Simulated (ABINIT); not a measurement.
CsH (Pm-3m), treated twice.

```xyz
2
Lattice="3.8184 0.0000 0.0000 0.0000 3.8184 0.0000 0.0000 0.0000 3.8184" Properties=species:S:1:pos:R:3 pbc="T T T"
Cs    0.0000    0.0000    0.0000
H     1.9092    1.9092    1.9092
```

The cell and positions are those that the Materials Project relaxed with its own functionals (PBE, PBE+U or r2SCAN), kept fixed. Spin-orbit coupling is left out unless a run names it.

The first (ABINIT, G0W0 on LDA, norm-conserving files, 4×4×4 mesh, 27 bands, screening to 87.1 eV, Godby-Needs plasmon pole) moved the gap on the mesh from 2.30 eV to 4.23 eV.

What gap does the second give (ABINIT, self-consistent COHSEX on LDA, norm-conserving files, 4×4×4 mesh, 27 bands, screening to 87.1 eV, static, carried to self-consistency)?

5.66 eV, that is +1.43 eV from the first. The static self-energy lacks the factor Z, and iterating it weakens the screening, so it overshoots.

The 4×4×4 mesh is coarse for this cell, which bears on the long-range parts of exchange and screening.

In the updated screening the q = 0 part is built from Kohn-Sham bands under a rigid shift, the other q from the quasiparticle levels.

Measured cost of this study's runs, whether or not they are used above (ABINIT, LDA, CsH, 2 atoms, cutoff 31 Ha), all on 4 MPI ranks of Intel Xeon Platinum 8488C (Sapphire Rapids), shared host:

| run | k-mesh | bands | screening cutoff | frequencies | runs | wall time |
| --- | --- | --- | --- | --- | --- | --- |
| SCF | 6×6×6 | – | – | – | 1 | 5.6 s |
| states at fixed density | 4×4×4 | 31 | – | – | 1 | 7 s |
| screening | 4×4×4 | 27 | 3.2 Ha | plasmon pole | 1 | 4.2 s |
| G0W0 self-energy | 4×4×4 | 27 | 3.2 Ha | plasmon pole | 1 | 3.6 s |
| self-consistent COHSEX self-energy, one cycle | 4×4×4 | 27 | 3.2 Ha | – | 9 | 19 to 20 s each |
| screening, one cycle | 4×4×4 | 27 | 3.2 Ha | – | 16 | 2.4 to 3.9 s each |

Each time is that of one step. Some steps read the files of earlier runs, which need not all be listed here.

[Paths, hosts, dates, memory and timing lines, banners, echoed tables and standing remarks are left out of the program output.]

[Logs are printed without paths, hosts, clocks, repeated set-up lines and the standing remarks that a program may print on its own settings, such as how far it seeks lower states.]

[Runs of the session that timed out or met a known fault of the program may be left out.]

[Hosts, paths, dates, database ids (printed as entryN), source tags and the programs' standing remarks are cut or masked in the printed files.]

[G0W0 gaps are taken among the corrected bands and points alone; a level outside them can change the order at an edge.]

[Where the unnamed code stands beside ABINIT at settings called matched, ABINIT's density can come from a denser mesh and the files from another edition; pairs whose starting gaps differed by over 0.03 eV were left out, so agreement reads better than it is.]
